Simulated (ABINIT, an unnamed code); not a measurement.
# Calcium: vibrational entropy S against temperature, fitted and tested on a withheld row

System: Calcium, 1 Ca in the cell, space group Fm-3m. Cell as run: a = 3.909, b = 3.909, c = 3.909 Å, angles 60.0, 60.0, 60.0°, 1 atoms.

Method: DFT PBE, scalar-relativistic, plane waves, PseudoDojo norm-conserving pseudopotentials (ABINIT 10.8.3). Settings shared by all rows: cutoff 28 Ha, 8×8×8 k-mesh, nonlocal form Legendre, Gaussian occupations, smearing width 0.01 Ha, 4×4×4 q-mesh, DOS mesh 14×14×14. These meshes don't fix the electron-phonon coupling of Calcium (Fm-3m): λ on the q mesh runs from 0.10 to 0.16 with the way of summing, weak coupling throughout. The base run prints -0.37 GPa, mostly the error of a finite basis; the relaxation, with a smoothed and higher cutoff, had brought the cell to rest. λ is 0.16 by tetrahedra on the dense mesh and 0.13 by the unnamed code's sums without a broadening; neither is converged in the meshes. These are harmonic frequencies at zero temperature: anharmonic shifts and linewidths and thermal expansion are left out. The cutoff lies under the value recommended for these files.

Harmonic thermodynamic functions per atom, summed over the density of states scaled to three modes an atom; melting is ignored.

Results; the value marked ? is withheld:

```csv
temperature (K),vibrational entropy S (J/mol-atom/K)
0,0.00
50,5.76
100,17.02
200,32.37
300,42.10
400,49.14
500,?
600,59.15
700,62.98
800,66.29
900,69.22
1000,71.84
```

Q: Choose a law, fit it, and give the withheld vibrational entropy S (temperature = 500 K).

**Law.** At high temperature the harmonic entropy is S = 3R [ln(T/θ₀) + 1] + b/T², with kθ₀ the geometric mean of ħω, so S − 3R ln T is a straight line in 1/T² (3R = 24.943 J/(mol K), T in K). Only rows from 300 K up are used. In symbols, S − 3R ln T = c0 + c1 (10⁴/T²), with vibrational entropy S in J/mol-atom/K.

**Fit.** Least squares on 7 rows: the means are 0.0371096 for 10⁴/T² and -100.383 for S − 3R ln T; the sums about the means are Sxx = 0.00829651 and Sxy = 0.0238573. So c1 = Sxy/Sxx = 2.8756 and c0 = -100.383 − c1 × 0.0371096 = -100.49.

```csv
temperature (K),10⁴/T²,S − 3R ln T,computed,fit,computed − fit
300,0.11111,-100.1717,42.10,42.101,-0.001
400,0.0625,-100.3075,49.14,49.137,0.003
600,0.027778,-100.4112,59.15,59.151,-0.001
700,0.020408,-100.4262,62.98,62.975,0.005
800,0.015625,-100.4469,66.29,66.292,-0.002
900,0.012346,-100.4549,69.22,69.220,0.000
1000,0.01,-100.4629,71.84,71.842,-0.002
```

The intercept is 3R (1 − ln θ₀), so θ₀ = exp(1 − c0/3R) = 153 K, or 106 cm⁻¹.

**Prediction.** At temperature = 500 K, 10⁴/T² = 0.04, the fit gives S − 3R ln T = -100.3750, so the law predicts 54.638 J/mol-atom/K. The computed value is 54.64 J/mol-atom/K, within one unit of its last digit of the prediction. The row lies between fitted rows, so this is an interpolation.

Measured cost of this study's runs, whether or not they are used above (ABINIT, PBE, Ca, 1 atom, k-mesh 8×8×8, cutoff 28 Ha), on shared hosts:

| run | q-mesh | hardware | wall time |
| --- | --- | --- | --- |
| single point | – | 4 MPI ranks of Intel Xeon 6975P-C (Granite Rapids) | 5.2 s |
| phonons by linear response | 4×4×4 | 4 MPI ranks of Intel Xeon 6975P-C (Granite Rapids) | 13 min |
| phonon density of states | 4×4×4 | 1 thread of Intel Xeon 6975P-C (Granite Rapids) | 0.65 s |

Each time is that of one step. Some steps read the files of earlier runs, which need not all be listed here.

[Host names and launcher messages were left out of these logs when they were recorded.]

[Logs are printed without paths, hosts, clocks, repeated set-up lines and the standing remarks that a program may print on its own settings, such as how far it seeks lower states.]

[Hosts, paths, dates, database ids (printed as entryN), source tags and the programs' standing remarks are cut or masked in the printed files.]
